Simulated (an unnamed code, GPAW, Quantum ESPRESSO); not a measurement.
# Angle-resolved view of monolayer T-MnCl2, part 2 of 8

Wanted: the bands by layer, the work function or ionisation potential, and valence spectra of monolayer T-MnCl2.

unnamed code, Quantum ESPRESSO 7.5 and GPAW 26.7.0; DFT, PBEsol, plane-wave PAW, default files, scalar-relativistic (the session's first sound run).

So far, gap on the k-mesh (eV): step 3 (relaxing the atoms) 1.43.

## Step 4: Layer-resolved bands, DOS and potential

The main run: bands along the zone's path, the projected DOS and the planar potential.

input.yaml

```yaml
crystal:
  lattice:
    - [3.5915699379, 0.0, 0.0]
    - [-1.7957849689, 3.1103908057, 0.0]
    - [0.0, 0.0, 17.9116666667]
  atoms:
    - { symbol: Cl, position: [0.3333333333, 0.6666666667, 0.577842779] }
    - { symbol: Mn, position: [0.6666666667, 0.3333333333, 0.5], spin: 4.0 }
    - { symbol: Cl, position: [0.0, 0.0, 0.422157221] }
magnetization:
  spin_polarized: true
kpoints:
  mp_grid: { grid: [12, 12, 1] }
scf:
  occupations: { method: fermi_dirac, width: 0.02 }
  n_extra_bands: 8
hamiltonian:
  xc: pbesol
  pseudopotentials: { kind: paw }
output:
  forces: true
  write_potential: true
  volumetric_format: []
  efg: { contact_densities: true }
  dos:
    projected: true
    de: 0.05
    e_range: [-30, 12]
    method: { smearing: { sigma: 0.12, scheme: gaussian } }
  eigenstates:
    kpoints:
      - [0.33333333, 0.33333333, 0.0]
      - [0.31666667, 0.31666667, 0.0]
      - [0.3, 0.3, 0.0]
      - [0.28333333, 0.28333333, 0.0]
      - [0.26666667, 0.26666667, 0.0]
      - [0.25, 0.25, 0.0]
      # [... 40 more points ...]
      - [0.36666667, 0.26666667, 0.0]
      - [0.35, 0.3, 0.0]
    e_range: [-8.0, 6.0]
    unfold:
      supercell_matrix: [[1, 0, 0], [0, 1, 0], [0, 0, 1]]
      layers:
        axis: 3
        edges: [0.198839, 0.441618, 0.466502, 0.533498, 0.558382, 0.801161]
```

On the command line:

```bash
$ dft run input.yaml --threads 4 --pin off --max-ram 12288MiB --backend cpu --events-out ev --progress --plain --runs-dir out
```

Numbers of over 12 decimals in the logs are rounded to 6 here.

The log of the run:

```text
[...]
Crystal: 3 atoms, lattice volume = 200.095 Å³
Basis set: ecut = 420 eV, 3863 PW (Γ), exchange–correlation on 50×50×240 points (8 copies of the dense FFT grid, shifted against one another)
Bands: 23, of which v1, the nominal top of the filled ones, is band 15 counted from 1 (14 counted from 0)
Symmetry: 12 space group operations
[...]
k-points: 19 of 144
[...]
Starting moments: Σ|m| = 4 μB on 1 of 3 sites
[...]
SCF iter  11: F=-5993.330318 eV  HF=-5993.330318 eV  |F-HF|=5.00e-11  |Δ(HF+E_count)|=   1.27e-9  Δρ=9.69e-8 (↑9.69e-8 ↓8.91e-8)  dr2=6.56e-11  dr2_m=6.11e-12  M=5.000 μB ∫|m|=5.000 μB  ethr=2.26e-11  ⟨swp⟩=6.6  Hψ=4692  notcnv=0
SCF 1 converged in 11 iterations: F = -5993.330318 eV  dr2 = 6.56e-11
[...]
WARN: The input density's exchange-correlation potential varies sharply where the density is thin. Do not read a vacuum level from v_tot or v_xc, or from such a field of the output density. On a cell that repeats whose density bears no net charge and no dipole along the vacuum's axis use v_es (v_loc + v_h of the components); under efield.dipole_correction with no amplitude use v_es + v_field, which holds any external [...]
NSCF: frozen V_eff on 48 k-points
SCF converged after 11 iterations
an eigenvalue changed by more than its tolerance at an iteration that met the thresholds in force, so the SCF went on 1 time: the last check found none over its tolerance
Magnetization: 5.0000 μB (17.0000 up, 12.0000 down)
Absolute magnetization: 5.0000 μB (∫|ρ↑−ρ↓|, with the PAW one-centre terms)
[...]
Per-site moments (μB) at R_I (Å): [(0.127141, 1.030742), (4.316862, 1.030742), (0.127141, 1.030742)]
Free energy (F): -5993.330318 eV
[...]
Internal energy: -5993.330318 eV  (E = F + TS)
E sigma→0 (E₀):  -5993.330318 eV
Fermi energy:    -1.571397 eV
[...]
--- Forces (eV/Å), atoms counted from 1 ---
  atom   1  Cl    -0.00000000    -0.00000000     0.02182472
  atom   2  Mn     0.00000000     0.00000000     0.00000000
  atom   3  Cl     0.00000000     0.00000000    -0.02182472
  max |Σ_I F_I| component: 1.41e-26 eV/Å
--- PAW observables at the nuclei: V_zz in 10²¹ V/m², potentials from the cell's mean, atoms counted from 1 ---
  atom   1  Cl V_zz =    -1.758303   η = 0.0000   by run symmetry: allowed
            electrostatic potential = -1766.399737 V   contact ρ = 24018.283833 e/Å³   contact ρ_s (e/Å³): all electrons +1.324305, valence +1.376094
  atom   2  Mn V_zz =    +0.447814   η = 0.0000   by run symmetry: allowed
[...]
atom   3  Cl V_zz =    -1.758303   η = 0.0000   by run symmetry: allowed
[...]
--- Band table (eV; the first three rows and the last of 38) ---
  k-point 0 ↑: bands = [... 11 lower, -4.5559, -4.4828, -4.4828, -4.0287, -2.2823, -2.2823, 1.4234, 2.6464, ... 4 higher]
  k-point 1 ↑: bands = [... 11 lower, -4.8473, -4.3621, -4.2278, -3.9092, -2.4374, -2.3156, 1.6720, 2.9487, ... 4 higher]
  k-point 2 ↑: bands = [... 11 lower, -4.8207, -4.3648, -4.0339, -3.7945, -2.7092, -2.3824, 2.2697, 3.5236, ... 4 higher]
  k-point 18 ↓: bands = [... 11 lower, -5.3278, -0.1294, 0.0564, 0.0564, 0.8525, 0.8525, 4.5874, 5.6941, ... 4 higher]
```

Wall time 9.4 s (4 threads of Arm Neoverse V1, shared host); peak memory 0.62 GiB; 35 s of CPU time.

This step gave:

```
free energy                                    : -5993.3303 eV
Fermi energy                                   : -1.571 eV
magnetization                                  : 5.000 μB
zero of energy                                 : valence-band maximum
share of occupied states in no projected shell : 0.0073 of the occupied states in the window
ionisation potential, upper face               : 6.067 eV
ionisation potential, lower face               : 6.067 eV
```

A(k,E), total, spin up over k along the path and E. Zero: valence-band maximum.

Ten even steps from '_' (0.0 eV⁻¹) to '@' (5.5 eV⁻¹), each cell a mean:
```
::::::::::::::..__..::......::::__..::::....::::..__..::::::
______________..::____::::::____..::....::::::::::::..______
__________________::..______..::..__________________________
____________________..::::::..______________________________
____________________________________________________________
____________________________________________________________
____________________________________________________________
____________________________________________________________
____________________________________________________________
__________________..::--==--::..............::::::....______
++==========++======--::..::--============--------========++
____________________________________________________________
++++++++++++++++++==--::::::--====++++======------======++++
------------------==++##@@%%++====--------============------
__________::::::--++##**==**##++==----::..__________________
__..::::::..::------..______..::::::::--==++++++==--::....__
####++++++====--::..............::----::----======******####
..::------------==================--------::::::::::----::..
##++----========--::....__....::--======--::::::::::::--++##
....::::..________....::::::....______..::::::....::::::::..
____________________________________________......__________
____________________________________________________________
```
Columns: k along the path (Å⁻¹) from 0 to 2.76; rows upwards: E (eV) from -6.99 to 5.67.

A(k,E), total, spin dn over k along the path and E. Zero: valence-band maximum.

Values in eV⁻¹, 12 rows by 16 columns, each cell a mean:
```
0.0 0.0 0.0 0.1 0.8 1.0 1.0 1.0 0.9 0.4 0.1 0.2 0.3 0.1 0.1 0.0
0.1 0.1 0.1 0.1 0.1 0.5 0.9 0.7 0.2 0.1 0.1 0.2 0.2 0.2 0.2 0.1
1.9 2.0 2.0 2.0 1.8 1.8 1.8 1.8 1.8 1.9 2.1 2.2 2.2 2.2 2.0 1.9
2.4 2.4 2.3 2.4 2.5 2.6 2.6 2.6 2.5 2.4 2.1 1.7 1.5 1.9 2.3 2.4
0.1 0.1 0.1 0.1 0.1 0.2 0.2 0.2 0.2 0.2 0.3 0.5 0.6 0.3 0.1 0.1
0.0 0.0 0.0 0.0 0.1 0.1 0.1 0.1 0.1 0.1 0.1 0.0 0.0 0.0 0.0 0.0
0.0 0.0 0.1 0.1 0.1 0.1 0.2 0.1 0.1 0.1 0.1 0.1 0.1 0.1 0.0 0.0
0.2 0.4 0.8 1.4 1.8 2.5 2.6 2.6 2.1 1.7 1.3 0.7 0.3 0.3 0.3 0.2
2.5 2.5 2.6 2.2 2.2 1.9 1.8 1.8 2.1 2.0 2.2 2.9 3.2 3.2 2.8 2.5
2.5 2.2 1.8 1.7 1.3 0.8 0.7 0.8 1.0 1.6 1.6 1.0 0.9 1.0 1.6 2.5
0.3 0.4 0.2 0.1 0.1 0.2 0.3 0.2 0.1 0.1 0.3 0.9 0.9 0.9 0.8 0.3
0.0 0.0 0.0 0.0 0.0 0.0 0.0 0.0 0.0 0.0 0.0 0.0 0.1 0.0 0.0 0.0
```
Columns: k along the path (Å⁻¹) from 0 to 2.76; rows upwards: E (eV) from -6.99 to 5.67.

A(k,E), top over k along the path and E. Zero: valence-band maximum.

Values in eV⁻¹, 12 rows by 16 columns, each cell a mean:
```
0.17 0.19 0.19 0.25 0.46 0.63 0.70 0.68 0.55 0.42 0.33 0.38 0.40 0.28 0.22 0.18
0.01 0.01 0.01 0.02 0.12 0.38 0.51 0.47 0.24 0.04 0.03 0.06 0.10 0.05 0.02 0.01
0.12 0.12 0.13 0.15 0.18 0.21 0.26 0.23 0.19 0.17 0.15 0.14 0.13 0.13 0.12 0.12
0.10 0.11 0.12 0.14 0.16 0.16 0.16 0.16 0.16 0.14 0.11 0.07 0.06 0.08 0.10 0.10
0.02 0.02 0.02 0.02 0.03 0.04 0.04 0.04 0.03 0.03 0.04 0.06 0.07 0.04 0.02 0.02
0.23 0.23 0.25 0.27 0.30 0.35 0.37 0.36 0.33 0.28 0.27 0.27 0.27 0.26 0.24 0.23
0.10 0.11 0.14 0.19 0.21 0.18 0.15 0.17 0.20 0.19 0.12 0.07 0.05 0.06 0.08 0.10
0.14 0.20 0.37 0.71 1.03 1.53 1.80 1.71 1.25 0.94 0.62 0.32 0.20 0.19 0.16 0.13
1.19 1.16 1.24 1.13 1.17 0.86 0.65 0.72 1.07 1.02 1.22 1.52 1.64 1.59 1.32 1.20
1.41 1.42 1.23 1.11 0.77 0.56 0.51 0.53 0.65 1.02 1.02 0.83 0.79 0.85 1.19 1.40
0.58 0.54 0.45 0.31 0.25 0.26 0.28 0.27 0.25 0.28 0.45 0.65 0.67 0.68 0.65 0.59
0.03 0.03 0.03 0.02 0.02 0.02 0.02 0.02 0.02 0.02 0.03 0.05 0.08 0.06 0.04 0.03
```
Columns: k along the path (Å⁻¹) from 0 to 2.76; rows upwards: E (eV) from -6.99 to 5.67.

A(k,E), middle over k along the path and E. Zero: valence-band maximum.

Ten even steps from '0' (0.02 eV⁻¹) to '9' (2.91 eV⁻¹), each cell a mean:
```
111111100000000000110011001111
000000001000000001001111110000
000000000011110100000000000000
000000000001111000000112211100
777666665566666555677766666777
877666665422112356788888888888
556777778999999986421111123555
000000000111111111233333321000
000000000000000000000000000000
000000000123332111111122211000
555555555432123444444433345555
000110110000000001100000000000
887777765443233456666665666778
455554445668987655455677766544
111111212344334322222211111111
222221233222222222223334433222
444333222111111122222233334444
222233334444444443332222222222
322222332222222223322111111223
000000000011111000001111111100
000000000000000000000000000000
000000000000000000000000000000
```
Columns: k along the path (Å⁻¹) from 0 to 2.76; rows upwards: E (eV) from -6.99 to 5.67.

Peaks of A(k,E) at the labelled points: for each region the eleven nearest the zero at most, each over 6 % of that point's highest, and the highest may be left out; weight and spread sum the levels within three half widths or 0.3 eV, so near peaks share levels. Peaks of the spectral function, the first 40 of 99 rows:

| point | weight on | E (eV) | A (1/eV) | weight near the peak | rms spread of levels (eV) |
| --- | --- | --- | --- | --- | --- |
| K | total | -5.17 | 4.62 | 3 | 0.107 |
| K | total | -4.97 | 7.627 | 4 | 0.173 |
| K | total | -4.69 | 5.216 | 5 | 0.226 |
| K | total | -4.47 | 7.425 | 3 | 0.115 |
| K | total | -3.83 | 9.761 | 4 | 0.103 |
| K | total | -3.05 | 6.747 | 2 | 0 |
| K | total | -1.99 | 3.813 | 1 | 0 |
| K | total | -1.65 | 6.711 | 2 | 0 |
| K | total | -0.35 | 6.439 | 2 | 0 |
| K | total | 2.33 | 7.215 | 3 | 0.088 |
| K | total | 3.13 | 6.511 | 2 | 0 |
| K | top | -5.17 | 1.393 | 0.857 | 0.109 |
| K | top | -4.97 | 2.128 | 1.185 | 0.18 |
| K | top | -4.69 | 1.641 | 1.495 | 0.223 |
| K | top | -4.47 | 2.302 | 0.951 | 0.116 |
| K | top | -3.85 | 2.699 | 1.212 | 0.114 |
| K | top | -3.63 | 1.768 | 1.212 | 0.114 |
| K | top | -3.05 | 1.981 | 0.591 | 0 |
| K | top | -1.65 | 0.359 | 0.102 | 0 |
| K | top | -0.35 | 0.862 | 0.268 | 0 |
| K | top | 2.33 | 0.272 | 0.113 | 0.089 |
| K | top | 3.13 | 0.41 | 0.126 | 0 |
| K | middle | -4.97 | 1.73 | 0.74 | 0.143 |
| K | middle | -4.71 | 0.803 | 0.939 | 0.233 |
| K | middle | -4.47 | 1.267 | 0.454 | 0.107 |
| K | middle | -3.83 | 2.736 | 0.879 | 0.047 |
| K | middle | -3.05 | 1.407 | 0.406 | 0 |
| K | middle | -1.99 | 2.971 | 0.797 | 0 |
| K | middle | -1.65 | 5.423 | 1.635 | 0 |
| K | middle | -0.35 | 3.9 | 1.211 | 0 |
| K | middle | 2.33 | 6.004 | 2.441 | 0.086 |
| K | middle | 3.13 | 4.912 | 1.508 | 0 |
| K | middle | 5.63 | 1.089 | 0.338 | 0 |
| Γ | total | -4.27 | 6.607 | 2 | 0 |
| Γ | total | -3.13 | 6.927 | 2 | 0 |
| Γ | total | -2.67 | 5.296 | 2 | 0.082 |
| Γ | total | -2.53 | 5.986 | 4 | 0.18 |
| Γ | total | -2.21 | 14.06 | 6 | 0.076 |
| Γ | total | -1.75 | 4.384 | 1 | 0 |
| Γ | total | -0.01 | 6.429 | 2 | 0 |

The DOS has structure finer than the step of the table below, so its rows give means over 1 eV, whole bins alone (the curve runs from -17.7 to 7.44 eV). Peaks (eV: height): total -15.0: 7.55, -4.2: 5.93, -3.3: 6.82, -1.7: 5.56; Cl 3p -5.0: 3.77, -4.6: 3.36, -4.2: 3.89, -3.3: 5.90; Mn 3d -1.7: 4.50, -0.2: 2.56, 2.4: 4.68, 3.0: 3.82; Mn 4s -15.5: 0.244, -5.2: 0.296, 5.0: 0.688, 6.3: 0.697; Mn 4p* 6.4: 3.29.

* holds the states left over by the projection beside any projected weight of its own. The DOS by E, zero at the valence-band maximum; means over each step; values in states/eV/cell:

| E (eV) | total | Cl 3p | Mn 3d | Mn 4s | Mn 4p* | Cl 3s |
| --- | --- | --- | --- | --- | --- | --- |
| -17 | 0 | 0 | 0 | 0 | 0 | 0 |
| -16 | 0.384 | 0.00328 | 3.9e-4 | 0.0723 | 1.9e-4 | 0.308 |
| -15 | 3.61 | 0.0187 | 0.0620 | 0.105 | 0.00284 | 3.42 |
| -14 | 0.00150 | 0 | 4.1e-5 | 5.1e-6 | 0 | 0.00145 |
| -13 | 0 | 0 | 0 | 0 | 0 | 0 |
| -12 | 0 | 0 | 0 | 0 | 0 | 0 |
| -11 | 0 | 0 | 0 | 0 | 0 | 0 |
| -10 | 0 | 0 | 0 | 0 | 0 | 0 |
| -9 | 0 | 0 | 0 | 0 | 0 | 0 |
| -8 | 0 | 0 | 0 | 0 | 0 | 0 |
| -7 | 0 | 0 | 0 | 0 | 0 | 0 |
| -6 | 0.330 | 0.236 | 0.0364 | 0.0512 | 0.00221 | 0.00430 |
| -5 | 3.04 | 2.42 | 0.299 | 0.217 | 0.0392 | 0.0601 |
| -4 | 3.67 | 2.71 | 0.861 | 0.0258 | 0.0470 | 0.0182 |
| -3 | 4.37 | 3.83 | 0.469 | 0.0112 | 0.0444 | 0.0150 |
| -2 | 3.34 | 0.955 | 2.35 | 0.0181 | 0.0168 | 0.00569 |
| -1 | 0.421 | 0.120 | 0.295 | 7.9e-4 | 0.00289 | 0.00209 |
| 0 | 1.84 | 0.786 | 1.02 | 2.7e-4 | 0.0132 | 0.0174 |
| 1 | 0.110 | 0.00402 | 0.0977 | 0.00115 | 0.00734 | 2.5e-4 |
| 2 | 2.46 | 0.0850 | 2.29 | 0.00944 | 0.0760 | 0.00181 |
| 3 | 2.41 | 0.292 | 2.03 | 0.00349 | 0.0544 | 0.0234 |
| 4 | 0.133 | 0.0207 | 0.0183 | 0.0668 | 0.0113 | 0.0163 |
| 5 | 0.932 | 0.158 | 0.00205 | 0.490 | 0.236 | 0.0454 |
| 6 | 2.44 | 0.137 | 0.0112 | 0.445 | 1.82 | 0.0312 |

Simulated valence spectra by photon energy, shown to 13 eV, since a deeper line would dwarf them at some energies; the 100 % can be that line's tail at the edge; this run's widths, added to any smearing of the DOS itself: Gaussian 0.6 eV, Lorentzian 0.05 eV. Table of intensity by binding energy, zero at the valence-band maximum; values in % of the maximum within 13 eV:

| binding energy (eV) | 21.2 eV | 100 eV | 150 eV | 1486.7 eV | 5414.7 eV |
| --- | --- | --- | --- | --- | --- |
| -1 | 0.297 | 0.436 | 0.452 | 0.392 | 0.362 |
| 0 | 24.3 | 39.6 | 40.8 | 32.6 | 27.3 |
| 1 | 5.18 | 11.6 | 11.7 | 7.76 | 5.61 |
| 2 | 34.8 | 87.7 | 88.3 | 54.5 | 36.1 |
| 3 | 90.4 | 48.5 | 56.3 | 90.1 | 90.1 |
| 4 | 71.4 | 56.0 | 61.5 | 77.3 | 75.7 |
| 5 | 60.2 | 32.7 | 38.0 | 67.9 | 93.2 |
| 6 | 5.81 | 3.38 | 3.90 | 7.04 | 11.1 |
| 7 | 0.281 | 0.198 | 0.222 | 0.357 | 0.528 |
| 8 | 0.139 | 0.107 | 0.119 | 0.206 | 0.358 |
| 9 | 0.0856 | 0.0726 | 0.0809 | 0.164 | 0.349 |
| 10 | 0.0589 | 0.0566 | 0.0634 | 0.164 | 0.420 |
| 11 | 0.0432 | 0.0509 | 0.0576 | 0.201 | 0.595 |
| 12 | - | 0.0562 | 0.0647 | 0.310 | 1.01 |

Maxima picked by a test of local sharpness, so broad peaks and shoulders can be missing; peaks within 0.45 eV of a curve's cut are left out. Valence peaks, by row:

| photon energy (eV) | binding energy (eV) | height (% of the maximum within 13 eV) | main shell | its share (%) |
| --- | --- | --- | --- | --- |
| 21.2 | 4.189 | 72.71 | Cl 3p | 90.95 |
| 21.2 | 3.239 | 100 | Cl 3p | 96.12 |
| 21.2 | 0.2391 | 34.25 | Cl 3p | 72.98 |
| 100 | 14.99 | 36.49 | Cl 3s | 91.84 |
| 100 | 4.139 | 58.15 | Mn 3d | 59.06 |
| 100 | 3.239 | 54.35 | Cl 3p | 63.09 |
| 100 | 1.789 | 100 | Mn 3d | 94.59 |
| 100 | 0.2391 | 56.97 | Mn 3d | 83.98 |
| 150 | 14.99 | 43.85 | Cl 3s | 93.12 |
| 150 | 4.139 | 63.79 | Mn 3d | 53.05 |
| 150 | 3.239 | 62.97 | Cl 3p | 68.53 |
| 150 | 1.789 | 100 | Mn 3d | 93.19 |
| 150 | 0.2391 | 58.62 | Mn 3d | 80.41 |
| 1487 | 14.99 | 339.2 | Cl 3s | 98.96 |
| 1487 | 4.189 | 79.34 | Cl 3p | 77.4 |
| 1487 | 3.239 | 100 | Cl 3p | 89.27 |
| 1487 | 1.839 | 56.73 | Mn 3d | 72.98 |
| 1487 | 0.2391 | 46.43 | Cl 3p | 50 |
| 5415 | 14.99 | 1202 | Cl 3s | 99.19 |
| 5415 | 4.839 | 96.67 | Cl 3p | 61.81 |
| 5415 | 3.239 | 100 | Cl 3p | 89.61 |
| 5415 | 0.2391 | 39.1 | Cl 3p | 59.6 |

From the valence-band maximum. Planar mean, electrostatic potential against z:

| z (Å) | planar mean, electrostatic potential (eV) |
| --- | --- |
| 0.0 | 6.07 |
| 0.5 | 6.07 |
| 1.0 | 6.07 |
| 1.5 | 6.07 |
| 2.0 | 6.07 |
| 2.5 | 6.07 |
| 3.0 | 6.07 |
| 3.5 | 6.07 |
| 4.0 | 6.07 |
| 4.5 | 6.07 |
| 5.0 | 6.06 |
| 5.5 | 6.03 |
| 6.0 | 5.86 |
| 6.5 | 4.91 |
| 7.0 | -0.0602 |
| 7.5 | -5.63 |
| 8.0 | -4.75 |
| 8.5 | -5.69 |
| 9.0 | -8.22 |
| 9.5 | -4.95 |
| 10.0 | -5.24 |
| 10.5 | -5.09 |
| 11.0 | 1.27 |
| 11.5 | 5.24 |
| 12.0 | 5.91 |
| 12.5 | 6.04 |
| 13.0 | 6.06 |
| 13.5 | 6.07 |
| 14.0 | 6.07 |
| 14.5 | 6.07 |
| 15.0 | 6.07 |
| 15.5 | 6.07 |
| 16.0 | 6.07 |
| 16.5 | 6.07 |
| 17.0 | 6.07 |
| 17.5 | 6.07 |

The intensity has structure finer than the step of the table below, so its rows give means over 1 eV, whole bins alone (the curve runs from -17.7 to 1.44 eV). Peaks (eV: height): Cl K-beta -3.3: 99.9, -0.3: 24.7; Cl K-beta, E along x -3.3: 101, -0.3: 24.7; Cl K-beta, E along y -3.3: 101, -0.3: 24.7; Cl K-beta, E along z -3.1: 101; Cl L2,3 -15.0: 98.9.

Shapes are the site's partial DOS without matrix elements, which overweights lines from ligand s bands. The intensity by emission energy less the core level's binding energy, zero at the valence-band maximum; means over each step; values in % of the unpolarised maximum:

| emission energy less the core level's binding energy (eV) | Cl K-beta | Cl K-beta, E along x | Cl K-beta, E along y | Cl K-beta, E along z | Cl L2,3 | Mn L-alpha |
| --- | --- | --- | --- | --- | --- | --- |
| -17 | 0.217 | 0.206 | 0.206 | 0.238 | 0.288 | 0.0807 |
| -16 | 0.375 | 0.299 | 0.299 | 0.525 | 6.71 | 0.232 |
| -15 | 0.630 | 0.470 | 0.470 | 0.952 | 55.6 | 1.90 |
| -14 | 0.389 | 0.363 | 0.363 | 0.441 | 1.65 | 0.297 |
| -13 | 0.414 | 0.412 | 0.412 | 0.419 | 0.237 | 0.129 |
| -12 | 0.511 | 0.515 | 0.515 | 0.503 | 0.101 | 0.131 |
| -11 | 0.663 | 0.672 | 0.672 | 0.644 | 0.0567 | 0.155 |
| -10 | 0.904 | 0.922 | 0.922 | 0.869 | 0.0367 | 0.197 |
| -9 | 1.32 | 1.35 | 1.35 | 1.25 | 0.0262 | 0.269 |
| -8 | 2.14 | 2.22 | 2.22 | 1.99 | 0.0207 | 0.400 |
| -7 | 4.36 | 4.60 | 4.60 | 3.86 | 0.0197 | 0.708 |
| -6 | 16.9 | 18.6 | 18.6 | 13.5 | 0.120 | 2.88 |
| -5 | 60.3 | 63.5 | 63.5 | 54.0 | 0.965 | 13.1 |
| -4 | 80.5 | 83.2 | 83.2 | 75.1 | 0.367 | 29.6 |
| -3 | 86.8 | 82.3 | 82.3 | 95.8 | 0.262 | 21.5 |
| -2 | 35.6 | 31.2 | 31.2 | 44.2 | 0.110 | 70.0 |
| -1 | 15.3 | 14.7 | 14.7 | 16.4 | 0.0679 | 27.5 |
| 0 | 17.3 | 17.4 | 17.4 | 16.9 | 0.278 | 30.9 |

The spectra weight each projected shell by its atomic cross section (Dirac–Hartree–Slater) and angular factor, for unpolarised light with the analyser at 90° from the beam. Broadening, on top of any smearing of the DOS itself: a Gaussian of 0.6 eV and a Lorentzian of 0.05 eV plus 0 times the binding energy (full widths), Fermi edge at 300 K. Each atom is damped by exp[−depth/(λ cos θ)], θ = 30° from the normal, λ from the universal curve. Curves are cut 10 eV under the photon energy, above any shell that the free atom's threshold puts out of reach, or at the lower edge of the window: 11.2 eV at 21.2 eV, 17.7 eV at 100 eV, 17.7 eV at 150 eV, 17.7 eV at 1486.7 eV and 17.7 eV at 5414.7 eV. A star in tables and legends marks shells that hold the states left over by the projection (0.7 % of the filled ones), a stand-in for orbitals that the files don't project on. Dipole terms alone, which is rough above 3 keV; no background, satellites or final-state effects.

Share of each shell in the spectrum's area (%), by photon energy:

| shell | 21.2 eV | 100 eV | 150 eV | 1486.7 eV | 5414.7 eV |
| --- | --- | --- | --- | --- | --- |
| Cl 3s | 0.0 | 10.3 | 11.5 | 48.9 | 77.8 |
| Cl 3p | 87.9 | 29.9 | 34.5 | 37.0 | 16.6 |
| Mn 4s | 0.1 | 0.2 | 0.3 | 1.5 | 3.2 |
| Mn 3d | 12.0 | 59.6 | 53.8 | 12.5 | 2.2 |

(Part 2 of 8 ends here.)

[Logs are printed without paths, hosts, clocks, repeated set-up lines and the standing remarks that a program may print on its own settings, such as how far it seeks lower states.]

[Hosts, paths, dates, database ids (printed as entryN), source tags and the programs' standing remarks are cut or masked in the printed files.]

[Maps of the electrostatic potential energy from the unnamed code leave out the sawtooth potential of an applied field or a dipole correction, so their vacuum need not be flat; work functions include it.]
